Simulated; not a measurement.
## ZnO (P6_3mc): Al_Zn, q = +1

Wanted: the geometry of Al_Zn at charge +1 in ZnO (P6_3mc), and the states that it brings. We take a cell of 72 host atoms with 1 Zn taken out and 1 Al put in.

Program: an electronic-structure code. Level of theory: plane-wave PAW DFT, r2SCAN; relaxation and single points of a defect supercell at fixed charge in a uniform background. Results are calculated unless marked as measured.

### 1. The starting structure

The cell holds 72 atoms: 35 Zn, 36 O and 1 Al. Cell: a = 9.705 Å, b = 9.705 Å, c = 10.424 Å, α = 90.0°, β = 90.0°, γ = 120.0°. It derives from ZnO (space group P6_3mc). Nearest the centre at fractional (0.444, 0.556, 0.500): Al38 at 0.00 Å, O11 at 1.97 Å, O43 at 1.97 Å, O35 at 1.97 Å, O40 at 1.98 Å, Zn9 at 3.21 Å, Zn41 at 3.21 Å, Zn13 at 3.21 Å. The cell carries charge +1.

Structure file:

```xyz
72
Lattice="9.7047 0.0000 0.0000 -4.8523 8.4045 0.0000 0.0000 0.0000 10.4244" Properties=species:S:1:pos:R:3 pbc="T T T"
Zn    1.6174    0.9338    2.6083
Zn    0.0000    1.8677    0.0022
O     1.6174    0.9338    4.5862
O     0.0000    1.8677    1.9801
Zn    1.6174    0.9338    7.8205
Zn    0.0000    1.8677    5.2144
O     1.6174    0.9338    9.7984
O     0.0000    1.8677    7.1923
Zn    0.0000    3.7353    2.6083
Zn   -1.6174    4.6692    0.0022
O     0.0000    3.7353    4.5862
O    -1.6174    4.6692    1.9801
Zn    0.0000    3.7353    7.8205
Zn   -1.6174    4.6692    5.2144
O     0.0000    3.7353    9.7984
O    -1.6174    4.6692    7.1923
Zn   -1.6174    6.5368    2.6083
Zn   -3.2349    7.4707    0.0022
O    -1.6174    6.5368    4.5862
O    -3.2349    7.4707    1.9801
Zn   -1.6174    6.5368    7.8205
Zn   -3.2349    7.4707    5.2144
O    -1.6174    6.5368    9.7984
O    -3.2349    7.4707    7.1923
Zn    4.8523    0.9338    2.6083
Zn    3.2349    1.8677    0.0022
O     4.8523    0.9338    4.5862
O     3.2349    1.8677    1.9801
Zn    4.8523    0.9338    7.8205
Zn    3.2349    1.8677    5.2144
O     4.8523    0.9338    9.7984
O     3.2349    1.8677    7.1923
Zn    3.2349    3.7353    2.6083
Zn    1.6174    4.6692    0.0022
O     3.2349    3.7353    4.5862
O     1.6174    4.6692    1.9801
Zn    3.2349    3.7353    7.8205
Al    1.6174    4.6692    5.2144
O     3.2349    3.7353    9.7984
O     1.6174    4.6692    7.1923
Zn    1.6174    6.5368    2.6083
Zn    0.0000    7.4707    0.0022
O     1.6174    6.5368    4.5862
O     0.0000    7.4707    1.9801
Zn    1.6174    6.5368    7.8205
Zn    0.0000    7.4707    5.2144
O     1.6174    6.5368    9.7984
O     0.0000    7.4707    7.1923
Zn    8.0872    0.9338    2.6083
Zn    6.4698    1.8677    0.0022
O     8.0872    0.9338    4.5862
O     6.4698    1.8677    1.9801
Zn    8.0872    0.9338    7.8205
Zn    6.4698    1.8677    5.2144
O     8.0872    0.9338    9.7984
O     6.4698    1.8677    7.1923
Zn    6.4698    3.7353    2.6083
Zn    4.8523    4.6692    0.0022
O     6.4698    3.7353    4.5862
O     4.8523    4.6692    1.9801
Zn    6.4698    3.7353    7.8205
Zn    4.8523    4.6692    5.2144
O     6.4698    3.7353    9.7984
O     4.8523    4.6692    7.1923
Zn    4.8523    6.5368    2.6083
Zn    3.2349    7.4707    0.0022
O     4.8523    6.5368    4.5862
O     3.2349    7.4707    1.9801
Zn    4.8523    6.5368    7.8205
Zn    3.2349    7.4707    5.2144
O     4.8523    6.5368    9.7984
O     3.2349    7.4707    7.1923
```

The host's dielectric constants go in as inputs: (5.30, 5.30, 5.34) for the electrons alone, (10.07, 10.07, 10.93) with the ions, from a response run on this crystal (DFPT, PBEsol) at that run's own cell.

The cell's shortest repeat is 9.7 Å.

### 2. Relaxation, r2SCAN

Random displacements of about 0.05 Å break the site symmetry at the start, so that the relaxation can reach a distorted minimum if there is one. Forces are taken at one point at (¼, ¼, ¼). The cell holds 1 electron fewer than the neutral one, with a uniform background that keeps it neutral on the whole.

File qp1.relax/input.yaml:

```yaml
crystal:
  lattice:
    - [3.23489549, 0.0, 0.0]
    - [-1.61744775, 2.80150168, 0.0]
    - [0.0, 0.0, 5.2122085]
  atoms:
    - { symbol: Zn, position: [0.66666667, 0.33333333, 0.50041752] }
    - { symbol: Zn, position: [0.33333333, 0.66666667, 0.00041752] }
    - { symbol: O, position: [0.66666667, 0.33333333, 0.87989248] }
    - { symbol: O, position: [0.33333333, 0.66666667, 0.37989248] }
  supercell: [3, 3, 2]
  defects: [{ substitution: { at: 37, symbol: Al } }]
total_charge: 1
basis:
  ecutwfc: 500
  xc_grid: 2
hamiltonian:
  xc: r2scan
  pseudopotentials: { kind: paw, paw: { folder: soft_1 } }
kpoints:
  mp_grid: { grid: [1, 1, 1], shift: [0.25, 0.25, 0.25] }
scf:
  occupations: { method: fixed }
  max_iter: 80
output:
  forces: true
  charged_corrections: { epsilon: [5.3, 5.3, 5.34], static_epsilon: [10.07, 10.07, 10.93] }
relax:
  f_tol: 0.02
  max_steps: 80
  random_displacement: { amplitude: 0.05, seed: 1238 }
checkpoint:
  write: "../qp1.relax.run"
  compress: false
  write_wavefunctions: true
  write_every: 100000
```

On the command line:

```console
> dft run input.yaml --threads 4 --pin off --max-ram 15073MiB --backend cpu --events-out ev --progress --plain --runs-dir out
```

Numbers of over 12 decimals in the logs are rounded to 6 here.

The program printed:

```text
[... repeated set-up lines and file paths are left out, and long positions are rounded to six places ...]
Engine: dft, aarch64-unknown-linux-gnu
Pseudopotentials: kind: paw
Pseudopotential: Zn, paw, valence charge 12, recommended cutoff 500 eV (meta_gga), soft_1/Zn.paw
Pseudopotential: O, paw, valence charge 6, recommended cutoff 500 eV (meta_gga), soft_1/O.paw
Pseudopotential: Al, paw, valence charge 3, recommended cutoff 500 eV (meta_gga), soft_1/Al.paw
Functional definition: r2SCAN
  parameter k0 = 0.174
  parameter k1 = 0.065
  parameter a1 = 4.9479
  exchange = r2scan_x(k0 = k0, k1 = k1, a1 = a1)
  correlation = r2scan_c
Crystal: 72 atoms, lattice volume = 850.248 Å³
Basis set: ecut = 500 eV, 21561 PW (Γ), exchange–correlation on 144×144×160 points (8 copies of the dense FFT grid, shifted against one another)
Bands: 391, of which v1, the nominal top of the filled ones, is band 319 counted from 1 (318 counted from 0)
Symmetry: 1 space group operations
k-points: 1
Non-local potential: Zn, projectors of the file, l = 0: 2, l = 1: 2, l = 2: 3, l = 3: 1
Non-local potential: O, projectors of the file, l = 0: 2, l = 1: 2, l = 2: 1
Non-local potential: Al, projectors of the file, l = 0: 2, l = 1: 2, l = 2: 1
PAW form: soft (Blöchl's): semilocal exchange-correlation on the pseudo side does not see the compensation charge
PAW frozen core: Zn, regenerated for the run's functional (the file was generated under x = pbe(κ = 0.804, μ = 0.219515), c = pbe(β = 0.066725))
PAW frozen core: O, regenerated for the run's functional (the file was generated under x = pbe(κ = 0.804, μ = 0.219515), c = pbe(β = 0.066725))
PAW frozen core: Al, regenerated for the run's functional (the file was generated under x = pbe(κ = 0.804, μ = 0.219515), c = pbe(β = 0.066725))
PAW one-centre angular grid: Zn, 590 points (default); XC on 160 Gauss nodes
PAW one-centre angular grid: O, 302 points (default); XC on 160 Gauss nodes
PAW one-centre angular grid: Al, 302 points (default); XC on 160 Gauss nodes
Initial density: superposition of atomic densities (chi_scale 0.1, normalization cell, long waves kept (reshape's long-wave potential 0.23 eV rms))
Initial wavefunctions: pseudopotential atomic-orbital guess
Functional: x = r2scan, c = r2scan; τ floored in thin density (d = 2e-4 eV/Å³)
SCF iter   1: F=—  HF=-137464.939448 eV  |F-HF|=—  |Δ(HF+E_count)|=         —  Δρ=1.31e-1  dr2=8.08e1  dr2_τ=1.64e0  ethr=3.10e-3  ⟨swp⟩=4.0  Hψ=1425  notcnv=0  defer=69
preconditioner: auto → Resta (q_TF=auto, 2.601 Å⁻¹)  ε∞=5.6  [insulator: Δε(μ)=3.311 eV  Ē_g=15.003 eV  n_scr=242 (ndim 8)  ℏωp=32.2 eV  f_vac=0.000  ε∞_Penn≈5.6]
SCF iter   2: F=—  HF=-137443.681212 eV  |F-HF|=—  |Δ(HF+E_count)|=    2.13e1  Δρ=3.17e-2  dr2=8.44e0  dr2_τ=3.31e-1  ethr=3.10e-3  ⟨swp⟩=3.0  Hψ=718  notcnv=0  defer=69
SCF iter   3: F=—  HF=-137442.399202 eV  |F-HF|=—  |Δ(HF+E_count)|=    1.28e0  Δρ=2.19e-2  dr2=3.75e0  dr2_τ=7.41e-2  ethr=1.32e-3  ⟨swp⟩=2.0  Hψ=711  notcnv=0  defer=69
SCF iter   4: F=—  HF=-137442.318618 eV  |F-HF|=—  |Δ(HF+E_count)|=   8.06e-2  Δρ=9.21e-3  dr2=3.80e-1  dr2_τ=1.17e-2  ethr=5.88e-4  ⟨swp⟩=3.0  Hψ=613  notcnv=0  defer=70
SCF iter   5: F=—  HF=-137442.552831 eV  |F-HF|=—  |Δ(HF+E_count)|=   2.34e-1  Δρ=3.69e-3  dr2=9.46e-2  dr2_τ=4.15e-3  ethr=5.96e-5  ⟨swp⟩=2.0  Hψ=711  notcnv=0  defer=70
SCF iter   6: F=—  HF=-137442.528598 eV  |F-HF|=—  |Δ(HF+E_count)|=   2.42e-2  Δρ=1.62e-3  dr2=1.18e-2  dr2_τ=2.38e-4  ethr=1.48e-5  ⟨swp⟩=2.0  Hψ=646  notcnv=0  defer=70
SCF iter   7: F=—  HF=-137442.531091 eV  |F-HF|=—  |Δ(HF+E_count)|=   2.49e-3  Δρ=4.66e-4  dr2=1.25e-3  dr2_τ=4.13e-5  ethr=1.85e-6  ⟨swp⟩=2.0  Hψ=610  notcnv=0  defer=70
SCF iter   8: F=—  HF=-137442.531810 eV  |F-HF|=—  |Δ(HF+E_count)|=   7.19e-4  Δρ=3.35e-4  dr2=5.03e-4  dr2_τ=2.34e-5  ethr=1.96e-7  ⟨swp⟩=2.0  Hψ=644  notcnv=0  defer=69
SCF iter   9: F=—  HF=-137442.531531 eV  |F-HF|=—  |Δ(HF+E_count)|=   2.78e-4  Δρ=5.54e-5  dr2=2.30e-5  dr2_τ=1.20e-6  ethr=7.88e-8  ⟨swp⟩=2.0  Hψ=608  notcnv=0  defer=66
SCF iter  10: F=—  HF=-137442.531537 eV  |F-HF|=—  |Δ(HF+E_count)|=   6.01e-6  Δρ=3.98e-5  dr2=1.01e-5  dr2_τ=1.11e-6  ethr=1.57e-9  ⟨swp⟩=4.0  Hψ=1316  notcnv=0
SCF iter  11: F=-137442.531534 eV  HF=-137442.531536 eV  |F-HF|=1.69e-6  |Δ(HF+E_count)|=   1.56e-6  Δρ=2.09e-5  dr2=2.17e-6  dr2_τ=1.72e-7  ethr=1.57e-9  ⟨swp⟩=4.0  Hψ=1077  notcnv=0
SCF 1 converged in 11 iterations: F = -137442.531534 eV  dr2 = 2.17e-6
  greatest PAW one-centre occupation: 0.987 electrons in one spin orbital (limit 2), on the Zn atom at site 12 (counted from 0), in its partial waves of l = 2
relax step   1: F+E_penalty+E_count = -137442.53153397 eV  Δ(F+E_penalty+E_count) = +0.000e0 eV  max|allowed force component| = 3.550e0 eV/Å  Δτ_max = 0.0000 Å  (11 SCF iters, dr2 threshold 1.00e-5 eV, accepted)
[... the SCF cycles and remarks between the steps are left out from here to the last step ...]
relax step   2: F+E_penalty+E_count = -137444.02485920 eV  Δ(F+E_penalty+E_count) = -1.493e0 eV  max|allowed force component| = 2.210e0 eV/Å  Δτ_max = 0.1046 Å  (6 SCF iters, dr2 threshold 1.00e-4 eV, accepted)
relax step   3: F+E_penalty+E_count = -137444.82346692 eV  Δ(F+E_penalty+E_count) = -7.986e-1 eV  max|allowed force component| = 3.404e-1 eV/Å  Δτ_max = 0.0926 Å  (7 SCF iters, dr2 threshold 1.00e-4 eV, accepted)
relax step   4: F+E_penalty+E_count = -137444.84651508 eV  Δ(F+E_penalty+E_count) = -2.305e-2 eV  max|allowed force component| = 1.038e-1 eV/Å  Δτ_max = 0.0316 Å  (7 SCF iters, dr2 threshold 7.24e-6 eV, accepted)
relax step   5: F+E_penalty+E_count = -137444.85008561 eV  Δ(F+E_penalty+E_count) = -3.571e-3 eV  max|allowed force component| = 2.379e-2 eV/Å  Δτ_max = 0.0113 Å  (7 SCF iters, dr2 threshold 6.73e-7 eV, accepted)
SCF iter   1: F=—  HF=-137444.848205 eV  |F-HF|=—  |Δ(HF+E_count)|=         —  Δρ=6.80e-4  dr2=1.76e-3  dr2_τ=8.60e-3  ethr=2.97e-6  ⟨swp⟩=5.0  Hψ=884  notcnv=0  defer=70
SCF iter   2: F=—  HF=-137444.849726 eV  |F-HF|=—  |Δ(HF+E_count)|=   1.52e-3  Δρ=3.62e-4  dr2=4.18e-4  dr2_τ=1.09e-5  ethr=2.75e-7  ⟨swp⟩=2.0  Hψ=747  notcnv=0  defer=70
SCF iter   3: F=—  HF=-137444.849738 eV  |F-HF|=—  |Δ(HF+E_count)|=   1.18e-5  Δρ=5.92e-5  dr2=1.48e-5  dr2_τ=2.40e-6  ethr=6.56e-8  ⟨swp⟩=2.0  Hψ=550  notcnv=0  defer=68
SCF iter   4: F=—  HF=-137444.850406 eV  |F-HF|=—  |Δ(HF+E_count)|=   6.68e-4  Δρ=2.01e-5  dr2=2.20e-6  dr2_τ=2.38e-7  ethr=2.33e-9  ⟨swp⟩=2.0  Hψ=644  notcnv=0  defer=66
SCF iter   5: F=—  HF=-137444.850406 eV  |F-HF|=—  |Δ(HF+E_count)|=   1.06e-7  Δρ=8.15e-6  dr2=4.39e-7  dr2_τ=1.78e-8  ethr=3.45e-10  ⟨swp⟩=2.0  Hψ=644  notcnv=0  defer=66
SCF iter   6: F=—  HF=-137444.850406 eV  |F-HF|=—  |Δ(HF+E_count)|=   2.12e-7  Δρ=4.65e-6  dr2=1.35e-7  dr2_τ=9.06e-9  ethr=1.57e-11  ⟨swp⟩=4.0  Hψ=1316  notcnv=0
SCF iter   7: F=-137444.850406 eV  HF=-137444.850406 eV  |F-HF|=4.95e-10  |Δ(HF+E_count)|=   3.23e-8  Δρ=9.01e-7  dr2=6.10e-9  dr2_τ=2.43e-10  ethr=1.57e-11  ⟨swp⟩=4.0  Hψ=1047  notcnv=0
SCF 6 converged in 7 iterations: F = -137444.850406 eV  dr2 = 6.10e-9
relax step   6: F+E_penalty+E_count = -137444.85040589 eV  Δ(F+E_penalty+E_count) = -3.203e-4 eV  max|allowed force component| = 7.749e-3 eV/Å  Δτ_max = 0.0042 Å  (7 SCF iters, accepted)
NSCF: frozen V_eff on 1 k-points
the band table was solved once a step of the walk had ended and its energy, with any forces and stress, was formed, with the checks that follow a solve (1543 applications of the Hamiltonian). They found nothing against the state; [...]
iter 1 solved again at ethr=1.00e-12 eV; its pass at ethr=3.10e-3 eV (dr2=6.15e-9 eV) is discarded
SCF iter   1: F=—  HF=-137444.850406 eV  |F-HF|=—  |Δ(HF+E_count)|=         —  Δρ=9.00e-7  dr2=6.08e-9  dr2_τ=2.45e-10  ethr=1.00e-12  ⟨swp⟩=2.0  Hψ=1401  notcnv=0
SCF iter   2: F=-137444.850406 eV  HF=-137444.850406 eV  |F-HF|=2.33e-10  |Δ(HF+E_count)|=   1.19e-9  Δρ=5.35e-7  dr2=2.67e-9  dr2_τ=5.48e-11  ethr=1.00e-12  ⟨swp⟩=2.0  Hψ=714  notcnv=0
SCF 7 converged in 2 iterations: F = -137444.850406 eV  dr2 = 2.67e-9
NSCF: frozen V_eff on 1 k-points
the band table was solved once a step of the walk had ended and its energy, with any forces and stress, was formed, with the checks that follow a solve (1108 applications of the Hamiltonian). They found nothing against the state; [...]
SCF converged after 2 iterations
Free energy (F): -137444.850406 eV
Harris-Foulkes:  -137444.850406 eV  (|F-HF|=2.33e-10)
Internal energy: -137444.850406 eV  (E = F + TS)
E sigma→0 (E₀):  -137444.850406 eV
Fermi energy:    6.662268 eV
--- Per-component energies (eV) ---
  E_band       = 800.454404
  E_kinetic    = 11203.519760
  E_local      = -78788.282195  (includes V_loc(G=0)·N_el)
  E_nonlocal   = 30984.350227
  E_hartree    = 29778.377970
  E_xc         = -5001.962509
  E_vxc        = -5454.660826  (∫ρ·V_xc dr)
  E_paw        = -73558.300027  (= ΣΔE_a)
  E_vpaw       = -17022.727148  (= ΣTr[D̂ρ^β])
  E_aug_tail   = 0.011904  (compensation charges beyond the density's cutoff)
  E_vtau       = 321.487427  (kinetic-family band-sum trace: ∫τ·v_τ [+ j·A + Jᵃ·Aᵃ] dr)
  E_ewald      = -52054.963956
  E_core_change = -7.601579  (= ΣΔE_core)
  E_smearing   = -0.000000  (= −TS)
  E_closure    = -0.000000  (closes the sum)
  E_deformation_potential = 14.145437  (in the stress; not in F)
  Σ components = -137444.850406   (vs F -137444.850406, Δ=0.00e0)
--- Forces (eV/Å), atoms counted from 1 ---
  atom   1  Zn    -0.00028474     0.00152663     0.00039652
  atom   2  Zn    -0.00050167    -0.00134636     0.00134723
  [... 6 atoms left out ...]
  atom   9  Zn    -0.00103095     0.00241010    -0.00201207
  [... 1 atom left out ...]
  atom  11  O      0.00387944    -0.00513195    -0.00060287
  [... 1 atom left out ...]
  atom  13  Zn    -0.00228251     0.00056079     0.00077920
  [... 19 atoms left out ...]
  atom  33  Zn     0.00061456     0.00207286    -0.00333313
  [... 1 atom left out ...]
  atom  35  O     -0.00187084    -0.00429601    -0.00186781
  [... 2 atoms left out ...]
  atom  38  Al    -0.00215455     0.00771266    -0.00272896
  [... 1 atom left out ...]
  atom  40  O     -0.00091729     0.00498755     0.00514353
  atom  41  Zn    -0.00047363     0.00116328     0.00176538
  [... 1 atom left out ...]
  atom  43  O      0.00096662    -0.00285879     0.00705013
  [... 1 atom left out ...]
  atom  45  Zn    -0.00031815     0.00055365    -0.00349164
  [... 27 atoms left out ...]
  max |Σ_I F_I| component: 1.90e-2 eV/Å
--- Charged-cell corrections in eV (Makov–Payne, q = +1.000 e, ε = [10.070, 10.070, 10.930]) ---
  F (periodic)     = -137444.850406  (uncorrected; the corrections below are reported, never added to it)
  E_corr1          = +0.209311  (monopole, q²α_M/2ε̄L, of the cell on which ε is isotropic)
  F Makov-Payne    = -137444.641095  (F + E_corr1; no measured alignment; for a localised charge, not one spread in a band: unchecked)
  no potential alignment in this run, which stands beside a crystal: run the host's input off dft write-host-input, and read the two finished runs by dft place-levels (neither reads a slab, a wire or a sheet, whose cell leaves a vacuum)
--- Band table (eV) ---
  k-point 0: bands = ["-12.5702", "-12.1287", "-12.0868", "-12.0687", [... 383 left out ...] "17.5920", "17.6551", "17.7929", "17.7994"]
--- Relaxed structure (6 steps of the walk, 6 accepted, 0 SCFs on fresh bases) ---
  F+E_penalty+E_count = -137444.85040589 eV   max|allowed force component| = 7.749e-3 eV/Å
  atoms:
    - { symbol: Zn, position: [0.222572, 0.110616, 0.248693] }
    - { symbol: Zn, position: [0.111659, 0.223363, 9.117992162138473e-5] }
    [... 6 atoms left out ...]
    - { symbol: Zn, position: [0.223360, 0.444808, 0.249479] }
    [... 1 atom left out ...]
    - { symbol: O, position: [0.242358, 0.455092, 0.445575] }
    [... 1 atom left out ...]
    - { symbol: Zn, position: [0.221770, 0.443961, 0.749512] }
    [... 19 atoms left out ...]
    - { symbol: Zn, position: [0.556020, 0.444771, 0.249494] }
    [... 1 atom left out ...]
    - { symbol: O, position: [0.546322, 0.454736, 0.445597] }
    [... 2 atoms left out ...]
    - { symbol: Al, position: [0.444962, 0.555987, 0.500555] }
    [... 1 atom left out ...]
    - { symbol: O, position: [0.445069, 0.555785, 0.672825] }
    - { symbol: Zn, position: [0.555978, 0.777431, 0.249349] }
    [... 1 atom left out ...]
    - { symbol: O, position: [0.545920, 0.758583, 0.445470] }
    [... 1 atom left out ...]
    - { symbol: Zn, position: [0.556907, 0.779110, 0.749601] }
    [... 27 atoms left out ...]
```

Elapsed: 3.3 min, on 4 threads of Arm Neoverse V2, shared host; peak memory 2.8 GiB.

Step by step:

```
step  energy less that of the first step (eV)  largest force component (eV/Å)
   1                                   0.0000                          3.5495
   2                                  -1.4933                          2.2096
   3                                  -2.2919                          0.3404
   4                                  -2.3150                          0.1038
   5                                  -2.3186                          0.0238
   6                                  -2.3189                          0.0077
```

The atoms that moved most (Å, from the sites as typed, ahead of the random displacement, the mean shift of all atoms taken out):

```
atom      dx      dy      dz  length
 O11   0.141   0.086   0.062   0.176
 O35  -0.142   0.083   0.062   0.176
 O43  -0.003  -0.165   0.061   0.176
 O40   0.002  -0.001  -0.175   0.175
 O39  -0.013   0.008  -0.017   0.023
 O12   0.013  -0.009   0.016   0.022
 O44   0.014  -0.007   0.016   0.022
 O15   0.009   0.008  -0.018   0.021
```

The largest force component ends at 0.0077 eV/Å, within the tolerance of 0.02 eV/Å. The energy fell by 2.32 eV, counted from the randomly displaced start.

Neighbours of Al38 at the end:

```
atom  distance (Å)
 O40         1.796
 O35         1.797
 O11         1.797
 O43         1.797
Zn13         3.202
Zn45         3.203
Zn37         3.207
 Zn9         3.212
Zn41         3.213
Zn33         3.215
 O36         3.228
Zn62         3.241
Zn30         3.241
 Zn6         3.243
Zn70         3.243
Zn46         3.246
```

(Part 1 of 2 ends here.)

[Logs are printed without paths, hosts, clocks, repeated set-up lines and the standing remarks that a program may print on its own settings, such as how far it seeks lower states.]

[Hosts, paths, dates, database ids (printed as entryN), source tags and the programs' standing remarks are cut or masked in the printed files.]

[A defect's name tells the site on which it was built; relaxed atoms can leave that site.]

[For some hosts the program warned that the k-mesh of the response run may be too coarse for force constants and the static dielectric constant; such warnings are not shown here.]
